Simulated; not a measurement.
**Magnetic state of EuSe from several starts**

Wanted: the moments of EuSe and the energy of each order that was tried.

Program: an electronic-structure code. Level of theory: PBEsol with U = 6 eV on Eu f; plane-wave spin-polarised DFT, collinear, default PAW files, self-consistent single point. Results are calculated unless marked as measured.

This is a report of a sequence of runs, with most program output left out.

### 1. The structure

Symmetry: Fm-3m, No. 225, cubic system. Conventional cell: a = 6.191 Å, b = 6.191 Å, c = 6.191 Å, α = 90.00°, β = 90.00°, γ = 90.00°. Nearest to Eu lie 6 Se at 3.10 Å. Nearest to Se lie 6 Eu at 3.10 Å. Farther neighbours and most contacts between anions are not listed.

Coordinates:

```cif
data_structure
_symmetry_space_group_name_H-M 'P 1'
_symmetry_Int_Tables_number 1
_cell_length_a 4.3777
_cell_length_b 4.3777
_cell_length_c 4.3777
_cell_angle_alpha 60.000
_cell_angle_beta 60.000
_cell_angle_gamma 60.000
_cell_volume 59.32
loop_
_atom_site_label
_atom_site_type_symbol
_atom_site_fract_x
_atom_site_fract_y
_atom_site_fract_z
_atom_site_occupancy
Eu1 Eu 0.00000 0.00000 0.00000 1
Se2 Se 0.50000 0.50000 0.50000 1
```

### 2. Start 1: ferro +

The density is converged from the given moments; the state reached depends on that start.

All moments start parallel, the simplest order.

The input, input.yaml:

```yaml
crystal:
  lattice:
    - [0.0, 3.0955, 3.0955]
    - [3.0955, 0.0, 3.0955]
    - [3.0955, 3.0955, 0.0]
  atoms:
    - { symbol: Eu, position: [0.0, 0.0, 0.0], spin: 7.0 }
    - { symbol: Se, position: [0.5, 0.5, 0.5] }
magnetization:
  spin_polarized: true
kpoints:
  mp_grid: { grid: [8, 8, 8] }
hamiltonian:
  xc: pbesol
  hubbard: { sites: [{ species: Eu, l: f, u_eff: 6.0 }] }
scf:
  occupations: { method: fermi_dirac, width: 0.05 }
checkpoint:
  write: ground.run
  compress: false
  write_wavefunctions: false
  write_every: 100000
```

Command:

```bash
$ dft run input.yaml --threads 4 --pin off --max-ram 8192MiB --backend cpu --events-out ev --progress --plain --runs-dir out
```

Elapsed: 4.6 s, on 4 threads of Arm Neoverse V1, shared host; peak memory 0.45 GiB.

Site moment by atom:

| atom | site moment (μB) |
| --- | --- |
| Eu1 | 6.89 |
| Se2 | -0.07 |

The run ends ferromagnetic, with moments up to 6.89 μB.

### 3. Run 2 (antiferro q=(0,0,1/2) +−)

Wavevectors q are in fractions of the reciprocal vectors of the first cell as typed.

Opposed moments come next; the k mesh has the same density, so that energies compare.

This order needs a doubled cell of 4 atoms.

input.yaml, the sections that differ from step 2:

```yaml
crystal:
  lattice:
    - [0.0, 3.0955, 3.0955]
    - [3.0955, 0.0, 3.0955]
    - [6.191, 6.191, 0.0]
  atoms:
    - { symbol: Eu, position: [0.0, 0.0, 0.0], spin: 7.0 }
    - { symbol: Eu, position: [0.0, 0.0, 0.5], spin: -7.0 }
    - { symbol: Se, position: [0.5, 0.5, 0.25] }
    - { symbol: Se, position: [0.5, 0.5, 0.75] }
kpoints:
  mp_grid: { grid: [8, 8, 4] }
# magnetization, hamiltonian, scf, checkpoint: as in step 2
```

Elapsed: 20 s, on 4 threads; peak memory 0.72 GiB; 76 s of CPU time.

Site moment by atom:

| atom | site moment (μB) |
| --- | --- |
| Eu1 | 6.90 |
| Eu2 | -6.90 |
| Se3 | 0.00 |
| Se4 | 0.00 |

The run ends antiferromagnetic, with moments up to 6.90 μB, 0.525 meV an atom above the first run in free energy.

### 4. Start 3: antiferro q=(0,1/2,1/2) +−

A self-consistent run from these starting moments shows which magnetic state they lead to.

The cell is doubled to 4 atoms to hold this order.

This run holds the same structure in another cell (b 4.378 → 8.755 Å, c 8.755 → 7.582 Å, α 60.0 → 30.0°, β 60.0 → 54.7°).

input.yaml, the sections that differ from step 3:

```yaml
crystal:
  lattice:
    - [0.0, 3.0955, 3.0955]
    - [6.191, 0.0, 6.191]
    - [6.191, 3.0955, 3.0955]
  atoms:
    - { symbol: Eu, position: [0.0, 0.0, 0.0], spin: 7.0 }
    - { symbol: Eu, position: [0.0, 0.5, 0.0], spin: -7.0 }
    - { symbol: Se, position: [0.5, 0.0, 0.5] }
    - { symbol: Se, position: [0.5, 0.5, 0.5] }
kpoints:
  mp_grid: { grid: [8, 4, 8] }
# magnetization, hamiltonian, scf, checkpoint: as in step 3
```

It took 23 s on 4 threads; peak memory 0.78 GiB; 86 s of CPU time.

Site moment by atom:

| atom | site moment (μB) |
| --- | --- |
| Eu1 | 6.89 |
| Eu2 | -6.89 |
| Se3 | 0.02 |
| Se4 | -0.02 |

The run ends antiferromagnetic, with moments up to 6.89 μB, 2.53 meV an atom above the first run in free energy.

### 5. The states side by side

Lowest of the starts tried; no proof of the ground state. Ranking, by row:

| typed order | final state | order kept | energy over the lowest (meV an atom) | energy (meV a magnetic atom) | largest moment (μB) | net moment (μB a cell) | atoms |
| --- | --- | --- | --- | --- | --- | --- | --- |
| ferro + | ferromagnetic | yes | 0 | 0 | 6.89 | 7 | 2 |
| antiferro q=(0,0,1/2) +- | antiferromagnetic | yes | 0.525 | 1.049 | 6.896 | 0 | 4 |
| antiferro q=(0,1/2,1/2) +- | antiferromagnetic | yes | 2.532 | 5.064 | 6.886 | 0 | 4 |

### 6. Against a Heisenberg model

Couplings from a run on the lowest state (constrained moments), for some of the shells:

| pair | distance (Å) | mean J (meV) | range within the shell (meV) |
| --- | --- | --- | --- |
| Eu–Eu | 4.38 | 0.331 | 0 |
| Eu–Eu | 6.19 | -0.201 | 0 |
| Eu–Eu | 7.58 | 0.00115 | 0 |
| Eu–Eu | 8.76 | 0.00495 | 0 |
| Eu–Eu | 9.79 | -6.8e-4 | 0 |

With E = −Σ J e·e over ordered pairs, summed pair by pair out to 10.72 Å, the orders cost (meV a magnetic atom):

| typed order | self-consistent | from the couplings |
| --- | --- | --- |
| ferro + | 0.0 | 0.0 |
| antiferro q=(0,0,1/2) +- | 1.0 | 1.6 |
| antiferro q=(0,1/2,1/2) +- | 5.1 | 5.3 |

### 7. Summary of results

| Item | Value |
| --- | --- |
| lowest state found | ferromagnetic (typed ferro +) |
| largest site moment in that state | 6.89 μB |
| net moment a cell in that state | 7 μB |
| next state | antiferromagnetic, 1.05 meV a magnetic atom higher |

In words: Of the runs that finished, the ferromagnetic state from the start «ferro +» lies lowest, with moments up to 6.89 μB, 1.0 meV a magnetic atom below the next, an antiferromagnetic state. The two lowest states lie so close that the mesh, the functional or spin–orbit coupling could swap them. The moments on Eu change by no more than 1 % between the orders, so they keep their size. The couplings rank the orders as the self-consistent runs do; the largest miss is 0.520 meV, on an order at 1.05 meV.

What this leaves open: Only the starts of this study were tried; further patterns, canted and longer-period orders are not in the ranking. The cell is a database entry; whether it is the phase that this substance takes at low temperature was not checked, so the results belong to this structure alone. The 4f shell is half filled, so it carries no orbital moment to first order.

[Logs and program files are shortened in this print: banners, set-up blocks, solver, clock and traceback lines can be left out without a mark of their own.]

[Logs are printed without paths, hosts, clocks, repeated set-up lines and the standing remarks that a program may print on its own settings, such as how far it seeks lower states.]

[Hosts, paths, dates, database ids (printed as entryN), source tags and the programs' standing remarks are cut or masked in the printed files.]

[Where a cell is said to come from a database of computed structures, the database is the Materials Project.]
